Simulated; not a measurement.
# Optical spectrum of MoS2, level by level, part 2 of 2

Settings are changed, step by step, from a base run on MoS2.

DFT, PBE, plane-wave PAW, default files, scalar-relativistic, independent-particle optical response without local fields.

So far. Step 5 (Spin-orbit coupling): The strongest peak stays at 4.50 eV, at 5.4 times the base run's time. Step 6 (Settings drawn wide): The strongest peak stays at 4.50 eV, at about the same cost.

### 7. Functional PBEsol (continued)

The absorbance of the free sheet has structure finer than the step of the table below, so its rows give means over 0.25 eV, whole bins alone (the curve runs from 0.3 to 12 eV). Peaks (eV: height): base run 1.250: 15.0, 4.500: 21.2, 5.550: 18.7, 7.550: 13.4, 9.400: 15.1, 10.800: 16.4, 11.200: 16.4; functional PBEsol 1.250: 14.9, 3.900: 10.3, 4.500: 21.0, 5.550: 18.4, 7.500: 14.0, 9.450: 15.1, 11.200: 16.5.

The runs together. Absorbance of the free sheet against photon energy; means over each step:

```
photon energy (eV)  base run (%)  functional PBEsol (%)
              0.50          4.73                   4.64
              0.75          5.70                   5.50
              1.00          9.16                   8.94
              1.25          13.5                   13.6
              1.50          8.42                   8.95
              1.75          5.99                   6.25
              2.00          6.30                   6.63
              2.25          6.71                   6.94
              2.50          6.33                   6.50
              2.75          5.58                   5.64
              3.00          5.72                   5.77
              3.25          6.40                   6.48
              3.50          6.72                   6.84
              3.75          7.89                   7.98
              4.00          8.26                   8.51
              4.25          11.3                   12.3
              4.50          20.1                   20.2
              4.75          16.1                   16.0
              5.00          13.2                   13.1
              5.25          14.6                   14.5
              5.50          17.3                   17.2
              5.75          15.7                   15.3
              6.00          12.0                   12.1
              6.25          10.1                   10.2
              6.50          6.90                   7.33
              6.75          6.64                   6.89
              7.00          8.16                   8.61
              7.25          6.96                   7.96
              7.50          11.8                   12.7
              7.75          8.44                   7.41
              8.00          8.07                   7.87
              8.25          6.80                   7.17
              8.50          5.60                   5.79
              8.75          7.09                   7.99
              9.00          10.3                   11.0
              9.25          12.9                   12.4
              9.50          13.0                   13.6
              9.75          10.9                   11.4
             10.00          11.6                   11.8
             10.25          12.2                   12.5
             10.50          13.4                   14.0
             10.75          15.8                   15.4
             11.00          14.9                   14.9
             11.25          15.8                   15.5
             11.50          13.8                   13.2
             11.75          11.9                   11.6
```

The strongest peak goes from 4.50 to 4.48 eV, at about the same cost.

### 8. Open boundary along the normal

Images of the sheet along the normal can still act on each other, so their distance or their coupling is changed.

This step: DFT, PBE, plane-wave PAW, default files, scalar-relativistic, independent-particle optical response without local fields.

Input file input.yaml:

```yaml
crystal:
  lattice:
    - [3.1846569968, 0.0, 0.0]
    - [1.5923284984, 2.7579938616, 0.0]
    - [0.0, 0.0, 18.18]
  atoms:
    - { symbol: Mo, position: [0.3333333333, 0.3333333333, 0.5] }
    - { symbol: S, position: [0.0, 0.0, 0.4125276644] }
    - { symbol: S, position: [0.6666666667, 0.6666666667, 0.5874723356] }
  periodic: [true, true, false]
kpoints:
  mp_grid: { grid: [13, 13, 1] }
scf:
  occupations: { method: fermi_dirac, width: 0.1 }
hamiltonian:
  xc: pbe
  pseudopotentials: { kind: paw }
output:
  optics:
    e_range: [0, 12]
    de: 0.05
    sigma: 0.1
    drude_damping: 0.03
    nscf_kmesh: { grid: [24, 24, 1] }
    bands: { spectra_wanted_up_to: 12 }
```

Started as:

```
$ dft run input.yaml --threads 4 --pin off --max-ram 8192MiB --backend cpu --events-out ev --progress --plain --runs-dir out
```

Wall time 52 s (4 threads of Intel Xeon Platinum 8175M at 2.50GHz (Skylake/Cascade Lake), shared host); peak memory 1.8 GiB; 3.3 min of CPU time.

This step gave:

```
strongest absorbance peak : 4.495 eV
peak absorbance           : 21.19 %
bands summed              : 59
spectra valid up to       : 18.91 eV
electrons in the f-sum    : 19.79
```

The absorbance of the free sheet has structure finer than the step of the table below, so its rows give means over 0.5 eV, whole bins alone (the curve runs from 0.3 to 12 eV). Peaks (eV: height): base run 1.25: 15.0, 4.50: 21.2, 5.55: 18.7, 7.55: 13.4, 9.40: 15.1, 10.80: 16.4, 11.20: 16.4; open boundary along the normal 1.25: 15.0, 4.50: 21.2, 5.55: 18.7, 7.55: 11.9, 9.40: 15.7, 10.10: 13.6, 10.80: 16.6.

The runs together. Absorbance of the free sheet against photon energy; means over each step:

```
photon energy (eV)  base run (%)  open boundary along the normal (%)
               1.0          9.57                                9.57
               1.5          9.15                                9.15
               2.0          6.33                                6.33
               2.5          6.28                                6.28
               3.0          5.73                                5.73
               3.5          6.65                                6.65
               4.0          8.68                                8.68
               4.5          17.9                                17.9
               5.0          13.7                                13.8
               5.5          16.6                                16.6
               6.0          12.4                                12.3
               6.5          7.46                                7.47
               7.0          7.39                                7.70
               7.5          10.2                                9.53
               8.0          7.77                                8.34
               8.5          5.87                                5.96
               9.0          10.0                                9.70
               9.5          12.6                                12.8
              10.0          11.6                                11.9
              10.5          13.7                                13.3
              11.0          15.5                                15.7
              11.5          13.8                                13.5
```

The strongest peak hardly moves (4.496 to 4.495 eV), at 1.7 times the base run's time.

### 9. Results

```yaml
strongest_absorbance_peak: 4.50 eV
peak_absorbance: 21.2 %
```

**Reading.** In the base run the highest peak of the absorbance, the carriers’ rise at the lowest energies apart, is 21.2 % of normally incident light, at 4.50 eV (E ∥ x, up to 12 eV). The carriers' damping of 0.03 eV is typed, not computed; it shapes the response at the lowest energies. The run has no spin polarisation; magnetic order or correlation, untested here, could change the spectrum. In the base run the cell is 18.2 Å high, and the in-plane polarisability is (ε − 1) times that height over 4π; a run in another cell uses its own height. The Fermi-Dirac width of 0.1 eV acts as an electron temperature of 1200 K in the carriers' term.

[Logs are printed without paths, hosts, clocks, repeated set-up lines and the standing remarks that a program may print on its own settings, such as how far it seeks lower states.]

[Hosts, paths, dates, database ids (printed as entryN), source tags and the programs' standing remarks are cut or masked in the printed files.]
